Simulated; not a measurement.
# The (100) face of wurtzite AlN (16-atom slab): surface electronic structure

Aim: the bands that angle-resolved photoemission would see on the (100) face of wurtzite AlN (16-atom slab), and the vacuum level.

Program: an electronic-structure code. Level of theory: DFT, PBE, plane-wave PAW, scalar-relativistic; PAW set soft_1. Results are calculated unless marked as measured.

The database entry behind the starting cell differs from later determinations by our own check (inner coordinate u about 0.002 short), so it need not match the best structure at ambient conditions.

**1. Starting point**

Symmetry: P6_3mc, No. 186, hexagonal system. The conventional cell has a = 3.113 Å, b = 3.113 Å, c = 4.981 Å, α = 90.00°, β = 90.00°, γ = 120.00°. Nearest to Al lie 4 N at 1.89 Å. Nearest to N lie 4 Al at 1.89 Å. Farther neighbours and most contacts between anions are not listed.

**2. The crystal that the slab is cut from**

The crystal itself, as given and without relaxation, is the reference for what the surface changes.

The input, input.yaml:

```yaml
crystal:
  lattice:
    - [3.113, 0.0, 0.0]
    - [-1.5565, 2.695937082, 0.0]
    - [0.0, 0.0, 4.981]
  atoms:
    - { symbol: Al, position: [0.6666666667, 0.3333333333, 0.5] }
    - { symbol: Al, position: [0.3333333333, 0.6666666667, 0.0] }
    - { symbol: "N", position: [0.6666666667, 0.3333333333, 0.88] }
    - { symbol: "N", position: [0.3333333333, 0.6666666667, 0.38] }
kpoints:
  mp_grid: { grid: [12, 12, 6] }
scf:
  occupations: { method: fermi_dirac, width: 0.02 }
  n_extra_bands: 12
hamiltonian:
  xc: pbe
  pseudopotentials: { kind: paw, paw: { folder: soft_1 } }
output:
  forces: true
  stress: true
  dos:
    projected: true
    de: 0.05
    e_range: [-30, 12]
    nscf_kmesh: { grid: [18, 18, 8] }
```

Launch:

```sh
dft run input.yaml --threads 4 --pin off --max-ram 14336MiB --backend cpu --events-out ev --progress --plain --runs-dir out
```

Numbers of over 12 decimals in the logs are rounded to 6 here.

Log:

```text
scf.n_extra_bands = 12 over 8 filled bands (N_el = 16.0): the run solves 20 bands
Engine: dft, x86_64-unknown-linux-gnu
Pseudopotentials: kind: paw
Pseudopotential: Al, paw, valence charge 3, recommended cutoff 420 eV (normal), soft_1/Al.paw
Pseudopotential: N, paw, valence charge 5, recommended cutoff 420 eV (normal), soft_1/N.paw
Functional definition: PBE
  parameter kappa = 0.804
  parameter beta = 0.066725
  exchange = pbe_x(kappa = kappa, mu = beta*pi^2/3)
  correlation = pbe_c(beta = beta)
Crystal: 4 atoms, lattice volume = 41.803 Å³
Basis set: ecut = 420 eV, 809 PW (Γ), exchange–correlation on 48×48×72 points (8 copies of the dense FFT grid, shifted against one another)
Bands: 20, of which v1, the nominal top of the filled ones, is band 8 counted from 1 (7 counted from 0)
Symmetry: 12 space group operations
Space group: P63mc (ITA 186), of the structure as read, at distance tolerance 3.5e-5 Å
k-points: 76 of 864 (time reversal used)
Non-local potential: Al, projectors of the file, l = 0: 2, l = 1: 2, l = 2: 1
Non-local potential: N, projectors of the file, l = 0: 2, l = 1: 2, l = 2: 1
PAW form: soft (Blöchl's): semilocal exchange-correlation on the pseudo side does not see the compensation charge
PAW one-centre angular grid: Al, 110 points (default); XC on 64 Gauss nodes
PAW one-centre angular grid: N, 110 points (default); XC on 64 Gauss nodes
Initial density: superposition of atomic densities (chi_scale 0.1, normalization cell, long waves kept (reshape's long-wave potential 0.00 eV rms))
Initial wavefunctions: pseudopotential atomic-orbital guess
Functional: x = pbe(κ = 0.804, μ = 0.219515), c = pbe(β = 0.066725)
SCF iter   1: F=—  HF=-1851.407600 eV  |F-HF|=—  |Δ(HF+E_count)|=         —  Δρ=1.39e-1  dr2=9.84e0  ethr=3.10e-3  ⟨swp⟩=4.7  Hψ=7568  notcnv=0  defer=11
preconditioner: auto → none  [insulator: Δε(μ)=5.473 eV  Ē_g=19.045 eV  σ=0.020 eV  W_gap=1.00  n_scr=2 (ndim 8)  ℏωp=23.0 eV  f_vac=0.000  D(μ)=0.00/eV (n_scr^D=0)  ε∞_Penn≈2.5]
SCF iter   2: F=—  HF=-1848.829282 eV  |F-HF|=—  |Δ(HF+E_count)|=    2.58e0  Δρ=4.80e-2  dr2=1.20e0  ethr=3.10e-3  ⟨swp⟩=2.0  Hψ=3267  notcnv=0  defer=382
SCF iter   3: F=—  HF=-1848.510063 eV  |F-HF|=—  |Δ(HF+E_count)|=   3.19e-1  Δρ=7.81e-3  dr2=1.66e-2  ethr=3.10e-3  ⟨swp⟩=2.3  Hψ=2289  notcnv=0  defer=382
SCF iter   4: F=—  HF=-1848.509514 eV  |F-HF|=—  |Δ(HF+E_count)|=   5.49e-4  Δρ=3.78e-4  dr2=2.62e-5  ethr=1.03e-4  ⟨swp⟩=2.2  Hψ=2476  notcnv=0  defer=391
SCF iter   5: F=—  HF=-1848.509544 eV  |F-HF|=—  |Δ(HF+E_count)|=   2.93e-5  Δρ=5.29e-5  dr2=4.76e-7  ethr=1.64e-7  ⟨swp⟩=2.5  Hψ=1792  notcnv=0  defer=391
SCF iter   6: F=-1848.509544 eV  HF=-1848.509544 eV  |F-HF|=4.67e-9  |Δ(HF+E_count)|=   3.27e-7  Δρ=4.21e-6  dr2=6.39e-9  ethr=6.25e-10  ⟨swp⟩=9.3  Hψ=8812  notcnv=0
SCF 1 converged in 6 iterations: F = -1848.509544 eV  dr2 = 6.39e-9
  greatest PAW one-centre occupation: 0.789 electrons in one spin orbital (limit 2), on the N atom at site 3 (counted from 0), in its partial waves of l = 0
NSCF: frozen V_eff on 185 k-points
SCF converged after 6 iterations
Free energy (F): -1848.509544 eV
Harris-Foulkes:  -1848.509544 eV  (|F-HF|=4.67e-9)
Internal energy: -1848.509544 eV  (E = F + TS)
E sigma→0 (E₀):  -1848.509544 eV
Fermi energy:    9.225307 eV
--- Per-component energies (eV) ---
  E_band       = 30.278425
  E_kinetic    = 313.402359
  E_local      = -420.938945  (includes V_loc(G=0)·N_el)
  E_nonlocal   = 89.112799
  E_hartree    = 155.475075
  E_xc         = -198.150839
  E_vxc        = -214.039119  (∫ρ·V_xc dr)
  E_paw        = -1195.748504  (= ΣΔE_a)
  E_vpaw       = -48.208843  (= ΣTr[D̂ρ^β])
  E_aug_tail   = 0.001782  (compensation charges beyond the density's cutoff)
  E_ewald      = -591.663270
  E_smearing   = -0.000000  (= −TS)
  E_closure    = -0.000000  (closes the sum)
  Σ components = -1848.509544   (vs F -1848.509544, Δ=0.00e0)
--- Forces (eV/Å), atoms counted from 1 ---
  atom   1  Al    -0.00000000     0.00000000    -0.12936542
  atom   2  Al     0.00000000    -0.00000000    -0.12936542
  atom   3  N     -0.00000000    -0.00000000     0.12935415
  atom   4  N     -0.00000000     0.00000000     0.12935415
  max |Σ_I F_I| component: 2.25e-5 eV/Å
--- Stress (GPa, compression-positive) ---
        3.102751       0.000000      -0.000000
        0.000000       3.102751       0.000000
       -0.000000       0.000000       4.704192
  P = ⅓ Tr σ = 3.6366 GPa (36.366 kbar)
--- Band table (eV; the first three rows and the last of 76) ---
  k-point 0: bands = [... 4 lower, 6.2838, 6.9322, 6.9322, 7.1118, 11.3254, 13.7810, 17.7266, 18.2820, ... 8 higher]
  k-point 1: bands = [... 4 lower, 6.3250, 6.5134, 6.8863, 6.8863, 11.8171, 13.8475, 17.5535, 18.2490, ... 8 higher]
  k-point 2: bands = [... 4 lower, 6.4388, 6.4388, 6.7628, 6.7628, 12.7684, 13.9056, 17.2818, 18.2962, ... 8 higher]
  k-point 75: bands = [... 4 lower, 3.2955, 3.2955, 6.3351, 6.3351, 14.5440, 14.5440, 14.9797, 14.9797, ... 8 higher]
```

It took 8.3 s on 4 threads of Intel Xeon at 2.50GHz (Skylake/Cascade Lake), shared host; peak memory 0.41 GiB.

Numbers from this step:

```yaml
free_energy: -1848.5095 eV
fermi_energy: 9.225 eV
symmetry_operations: 12
pressure: 3.637 GPa
gap_on_the_k_mesh: 4.214 eV
zero_of_energy: valence-band maximum
share_of_occupied_states_in_no_projected_shell: 0.0069 of the occupied states in the window
```

The spectra weight each projected shell by its atomic cross section (Dirac–Hartree–Slater) and angular factor, for linear light with the analyser at 10° from the polarisation. Broadening, on top of any smearing of the DOS itself: a Gaussian of 0.3 eV and a Lorentzian of 0.2 eV plus 0.03 times the binding energy (full widths), Fermi edge at 300 K. Curves are cut 10 eV under the photon energy, above any shell that the free atom's threshold puts out of reach, or at the lower edge of the window: 11.2 eV at 21.2 eV, 16.6 eV at 150 eV, 16.6 eV at 1486.7 eV, 16.6 eV at 5950 eV and 16.6 eV at 8047.8 eV. Dipole terms alone, which is rough above 3 keV; no background, satellites or final-state effects.

Share of each shell in the spectrum's area (%), by photon energy:

| shell | 21.2 eV | 150 eV | 1486.7 eV | 5950 eV | 8047.8 eV |
| --- | --- | --- | --- | --- | --- |
| Al 3s | 0.6 | 3.9 | 17.7 | 27.4 | 29.2 |
| Al 3p | 0.1 | 5.4 | 3.2 | 1.0 | 0.7 |
| N 2s | 0.0 | 41.0 | 73.4 | 70.6 | 69.3 |
| N 2p | 99.3 | 49.7 | 5.7 | 1.1 | 0.8 |

Cross sections used, in Mb an electron:

| shell | 21.2 eV | 150 eV | 1486.7 eV | 5950 eV | 8047.8 eV |
| --- | --- | --- | --- | --- | --- |
| Al 3s | 0.15 | 0.028 | 3.5e-4 | 1.0e-5 | 4.3e-6 |
| Al 3p | 0.070 | 0.018 | 4.0e-5 | 3.1e-7 | 1.0e-7 |
| N 2s | - | 0.12 | 5.8e-4 | 1.0e-5 | 4.1e-6 |
| N 2p | 3.1 | 0.053 | 2.8e-5 | 1.2e-7 | 3.6e-8 |

At this lattice the functional leaves a pressure of 3.6 GPa, which widens the bands against the functional's own equilibrium.

**3. Relaxing the atoms**

System of this step: AlN. The cell holds 16 atoms: 8 Al and 8 N. Cell: a = 3.113 Å, b = 4.981 Å, c = 21.986 Å, α = 90.0°, β = 90.0°, γ = 90.0°. It derives from AlN. How the cell was made: stoichiometric; both faces alike. Regions: L1, 2 atoms (1 N and 1 Al); L2, 2 atoms (1 N and 1 Al); L3, 2 atoms (1 Al and 1 N); mid, 4 atoms (2 Al and 2 N); rest, 6 atoms (3 Al and 3 N). Vacuum lies along c.

The cut or typed positions aren't at rest, and spectra shift with geometry, so the relaxation comes first. 8 atoms are held to stand for the bulk.

The input, input.yaml:

```yaml
crystal:
  lattice:
    - [3.113, 0.0, 0.0]
    - [0.0, 4.981, 0.0]
    - [0.0, 0.0, 21.98645694]
  atoms:
    - { symbol: Al, position: [1.0, 0.5, 0.704363463] }
    - { symbol: "N", position: [1.0, 0.12, 0.704363463] }
    - { symbol: Al, position: [0.5, 0.0, 0.66349077] }
    - { symbol: "N", position: [0.5, 0.62, 0.66349077] }
    - { symbol: "N", position: [0.5, 0.12, 0.581745385] }
    - { symbol: Al, position: [0.5, 0.5, 0.581745385] }
    - { symbol: Al, position: [1.0, 0.0, 0.540872693] }
    - { symbol: "N", position: [1.0, 0.62, 0.540872693] }
    - { symbol: Al, position: [1.0, 0.5, 0.459127307] }
    - { symbol: "N", position: [1.0, 0.12, 0.459127307] }
    - { symbol: Al, position: [0.5, 0.0, 0.418254615] }
    - { symbol: "N", position: [0.5, 0.62, 0.418254615] }
    - { symbol: Al, position: [0.5, 0.5, 0.33650923] }
    - { symbol: "N", position: [0.5, 0.12, 0.33650923] }
    - { symbol: "N", position: [1.0, 0.62, 0.295636537] }
    - { symbol: Al, position: [1.0, 0.0, 0.295636537] }
kpoints:
  mp_grid: { grid: [8, 4, 1] }
scf:
  occupations: { method: fermi_dirac, width: 0.02 }
  n_extra_bands: 13
hamiltonian:
  xc: pbe
  pseudopotentials: { kind: paw, paw: { folder: soft_1 } }
output:
  forces: true
  write_potential: true
  volumetric_format: []
relax:
  f_tol: 0.03
  max_steps: 45
  constraints: [{ sites: [4, 5, 6, 7, 8, 9, 10, 11] }]
```

Log:

```text
[...]
Crystal: 16 atoms, lattice volume = 340.919 Å³
Basis set: ecut = 420 eV, 6683 PW (Γ), exchange–correlation on 48×72×300 points (8 copies of the dense FFT grid, shifted against one another)
Bands: 45, of which v1, the nominal top of the filled ones, is band 32 counted from 1 (31 counted from 0)
Symmetry: 4 space group operations
[...]
k-points: 15 of 32 (time reversal used)
[...]
SCF iter   1: F=—  HF=-7411.562625 eV  |F-HF|=—  |Δ(HF+E_count)|=         —  Δρ=1.28e-1  dr2=7.49e1  ethr=3.10e-3  ⟨swp⟩=9.5  Hψ=3761  notcnv=0  defer=3
[...]
SCF iter   9: F=-7388.927461 eV  HF=-7388.927465 eV  |F-HF|=3.53e-6  |Δ(HF+E_count)|=   4.50e-5  Δρ=3.77e-5  dr2=8.66e-6  ethr=3.52e-8  ⟨swp⟩=10.9  Hψ=6034  notcnv=0
SCF 1 converged in 9 iterations: F = -7388.927461 eV  dr2 = 8.66e-6
[...]
relax step   1: F+E_penalty+E_count = -7388.92746122 eV  Δ(F+E_penalty+E_count) = +0.000e0 eV  max|allowed force component| = 1.790e0 eV/Å  Δτ_max = 0.0000 Å  (9 SCF iters, dr2 threshold 2.25e-5 eV, accepted)
[...]
iter 1 solved again at ethr=2.58e-4 eV; its pass at ethr=3.10e-3 eV (dr2=1.65e-1 eV) is discarded
[...]
SCF iter   6: F=-7389.557634 eV  HF=-7389.557631 eV  |F-HF|=3.44e-6  |Δ(HF+E_count)|=   2.57e-5  Δρ=5.03e-5  dr2=7.84e-6  ethr=1.56e-7  ⟨swp⟩=10.5  Hψ=6145  notcnv=0
SCF 2 converged in 6 iterations: F = -7389.557634 eV  dr2 = 7.84e-6
relax step   2: F+E_penalty+E_count = -7389.55763413 eV  Δ(F+E_penalty+E_count) = -6.302e-1 eV  max|allowed force component| = 1.041e0 eV/Å  Δτ_max = 0.1451 Å  (6 SCF iters, dr2 threshold 1.00e-4 eV, accepted)
SCF iter   1: F=—  HF=-7389.891383 eV  |F-HF|=—  |Δ(HF+E_count)|=         —  Δρ=8.75e-3  dr2=3.37e-1  ethr=1.30e-3  ⟨swp⟩=3.9  Hψ=1840  notcnv=0  defer=104
[...]
SCF iter   6: F=-7389.789245 eV  HF=-7389.789247 eV  |F-HF|=1.77e-6  |Δ(HF+E_count)|=   8.38e-6  Δρ=5.51e-5  dr2=1.03e-5  ethr=1.06e-7  ⟨swp⟩=10.7  Hψ=6155  notcnv=0
SCF 3 converged in 6 iterations: F = -7389.789245 eV  dr2 = 1.03e-5
[...]
relax step   3: F+E_penalty+E_count = -7389.78924523 eV  Δ(F+E_penalty+E_count) = -2.316e-1 eV  max|allowed force component| = 7.480e-1 eV/Å  Δτ_max = 0.0952 Å  (6 SCF iters, dr2 threshold 6.78e-5 eV, accepted)
[...]
relax step   4: F+E_penalty+E_count = -7389.82103888 eV  Δ(F+E_penalty+E_count) = -3.179e-2 eV  max|allowed force component| = 6.229e-2 eV/Å  Δτ_max = 0.0321 Å  (5 SCF iters, dr2 threshold 1.00e-4 eV, accepted)
[...]
relax step   5: F+E_penalty+E_count = -7389.82104856 eV  Δ(F+E_penalty+E_count) = -9.683e-6 eV  max|allowed force component| = 6.359e-2 eV/Å  Δτ_max = 0.0000 Å  (5 SCF iters, accepted)
SCF iter   1: F=—  HF=-7389.822728 eV  |F-HF|=—  |Δ(HF+E_count)|=         —  Δρ=5.06e-4  dr2=1.37e-3  ethr=3.40e-5  ⟨swp⟩=2.8  Hψ=1435  notcnv=0  defer=99
[...]
SCF iter   6: F=-7389.821833 eV  HF=-7389.821833 eV  |F-HF|=2.92e-9  |Δ(HF+E_count)|=   9.54e-8  Δρ=3.92e-6  dr2=5.09e-8  ethr=1.56e-10  ⟨swp⟩=10.0  Hψ=4725  notcnv=0
SCF 6 converged in 6 iterations: F = -7389.821833 eV  dr2 = 5.09e-8
relax step   6: F+E_penalty+E_count = -7389.82183283 eV  Δ(F+E_penalty+E_count) = -7.843e-4 eV  max|allowed force component| = 2.330e-2 eV/Å  Δτ_max = 0.0067 Å  (6 SCF iters, accepted)
NSCF: frozen V_eff on 15 k-points
the band table was solved once a step of the walk had ended and its energy, with any forces and stress, was formed, with the checks that follow a solve (5142 applications of the Hamiltonian). They found nothing against the state; the energy, forces and stress were not computed again (output.eigenvalues in the input reference)
WARN: The output density's exchange-correlation potential varies sharply where the density is thin. Do not read a vacuum level from v_tot or v_xc, or from such a field of the output density. On a cell that repeats whose density bears no net charge and no dipole along the vacuum's axis use v_es (v_loc + v_h of the components); under efield.dipole_correction with no amplitude use v_es + v_field, which holds any externa [...]
SCF converged after 6 iterations
Free energy (F): -7389.821833 eV
[...]
Internal energy: -7389.821833 eV  (E = F + TS)
E sigma→0 (E₀):  -7389.821833 eV
Fermi energy:    2.113132 eV
[...]
--- Forces (eV/Å), atoms counted from 1 ---
  atom   1  Al     0.00000000     0.00035359    -0.00969906
  atom   2  N      0.00000000    -0.00212910     0.00944596
  atom   3  Al     0.00000000     0.00193368    -0.02330293
  atom   4  N      0.00000000     0.00450581     0.01562696
  atom   5  N      0.00000000    -0.14222370     0.11003451
  atom   6  Al    -0.00000000    -0.02114394    -0.40099267
  atom   7  Al     0.00000000     0.27724211     0.37687219
  atom   8  N      0.00000000    -0.11863020     0.39444855
  atom   9  Al     0.00000000     0.27724211    -0.37687219
  atom  10  N      0.00000000    -0.11863020    -0.39444855
  atom  11  Al    -0.00000000    -0.02114394     0.40099267
  atom  12  N      0.00000000    -0.14222370    -0.11003451
  atom  13  Al     0.00000000     0.00193368     0.02330293
  atom  14  N      0.00000000     0.00450581    -0.01562696
  atom  15  N      0.00000000    -0.00212910    -0.00944596
  atom  16  Al     0.00000000     0.00035359     0.00969906
  max |Σ_I F_I| component: 1.83e-4 eV/Å
--- Band table (eV; the first three rows and the last of 15) ---
  k-point 0: bands = [... 28 lower, 0.4808, 0.5685, 0.6014, 0.7180, 3.3961, 3.7119, 5.7007, 6.1409, ... 9 higher]
  k-point 1: bands = [... 28 lower, 0.3941, 0.4764, 0.5073, 0.6450, 3.8844, 3.9929, 5.6699, 5.9543, ... 9 higher]
  k-point 2: bands = [... 28 lower, 0.3372, 0.3372, 0.5887, 0.5887, 4.1050, 4.1050, 5.9618, 5.9618, ... 9 higher]
  k-point 14: bands = [... 28 lower, -0.3405, -0.3405, 0.7758, 0.7758, 4.7310, 4.7310, 6.1424, 6.1424, ... 9 higher]
--- Relaxed structure (6 steps of the walk, 6 accepted, 0 SCFs on fresh bases) ---
  F+E_penalty+E_count = -7389.82183283 eV   max|allowed force component| = 2.330e-2 eV/Å
  atoms:
    - { symbol: Al, position: [1.0, 0.477701, 0.695033] }
    - { symbol: N, position: [1.0, 0.124531, 0.704249] }
    - { symbol: Al, position: [0.5, 0.010103, 0.668031] }
    - { symbol: N, position: [0.5, 0.627090, 0.665483] }
    - { symbol: N, position: [0.5, 0.120000, 0.581745385] }
    - { symbol: Al, position: [0.5, 0.5, 0.581745385] }
    - { symbol: Al, position: [1.0, 0.0, 0.540872693] }
    - { symbol: N, position: [1.0, 0.62, 0.540872693] }
    - { symbol: Al, position: [1.0, 0.5, 0.459127307] }
    - { symbol: N, position: [1.0, 0.120000, 0.459127307] }
    - { symbol: Al, position: [0.5, 0.0, 0.418254615] }
    - { symbol: N, position: [0.5, 0.62, 0.418254615] }
    - { symbol: Al, position: [0.5, 0.510103, 0.331969] }
    - { symbol: N, position: [0.5, 0.127090, 0.334517] }
    - { symbol: N, position: [1.0, 0.624531, 0.295751] }
    - { symbol: Al, position: [1.0, -0.022299, 0.304967] }
```

Run time: 54 s. Hardware: 4 threads; peak memory 0.73 GiB; 3.3 min of CPU time.

The steps of the relaxation:

| step | energy less that of the first step (eV) | largest force component (eV/Å) |
| --- | --- | --- |
| 1 | 0.0000 | 1.7897 |
| 2 | -0.6302 | 1.0412 |
| 3 | -0.8618 | 0.7480 |
| 4 | -0.8936 | 0.0623 |
| 5 | -0.8936 | 0.0636 |
| 6 | -0.8944 | 0.0233 |

Forces are held to the 4 operations that the run works with; a distortion that breaks them can't arise in this run.

The atoms that moved most (Å):

| atom | dx | dy | dz | length |
| --- | --- | --- | --- | --- |
| Al16 | 0.000 | -0.111 | 0.205 | 0.233 |
| Al1 | 0.000 | -0.111 | -0.205 | 0.233 |
| Al3 | 0.000 | 0.050 | 0.100 | 0.112 |
| Al13 | 0.000 | 0.050 | -0.100 | 0.112 |
| N14 | 0.000 | 0.035 | -0.044 | 0.056 |
| N4 | 0.000 | 0.035 | 0.044 | 0.056 |
| N2 | 0.000 | 0.023 | -0.003 | 0.023 |
| N15 | 0.000 | 0.023 | 0.003 | 0.023 |

A gap read on the k-mesh alone can miss the band edges.

This step gave:

```yaml
free_energy: -7389.8218 eV
fermi_energy: 2.113 eV
symmetry_operations: 4
gap_on_the_k_mesh: 2.610 eV
ionisation_potential_upper_face: 5.593 eV
upper_vacuum_level_less_the_lowest_empty_level_kohn_sham_affinity: 2.983 eV
ionisation_potential_lower_face: 5.593 eV
```

The relaxation ends 56 meV an atom lower, with a largest force component of 0.023 eV/Å on the free atoms.

[end of part 1 of 4]

[Logs are printed without paths, hosts, clocks, repeated set-up lines and the standing remarks that a program may print on its own settings, such as how far it seeks lower states.]

[Hosts, paths, dates, database ids (printed as entryN), source tags and the programs' standing remarks are cut or masked in the printed files.]

[Maps of the electrostatic potential energy from the program leave out the sawtooth potential of an applied field or a dipole correction, so their vacuum need not be flat; work functions include it.]
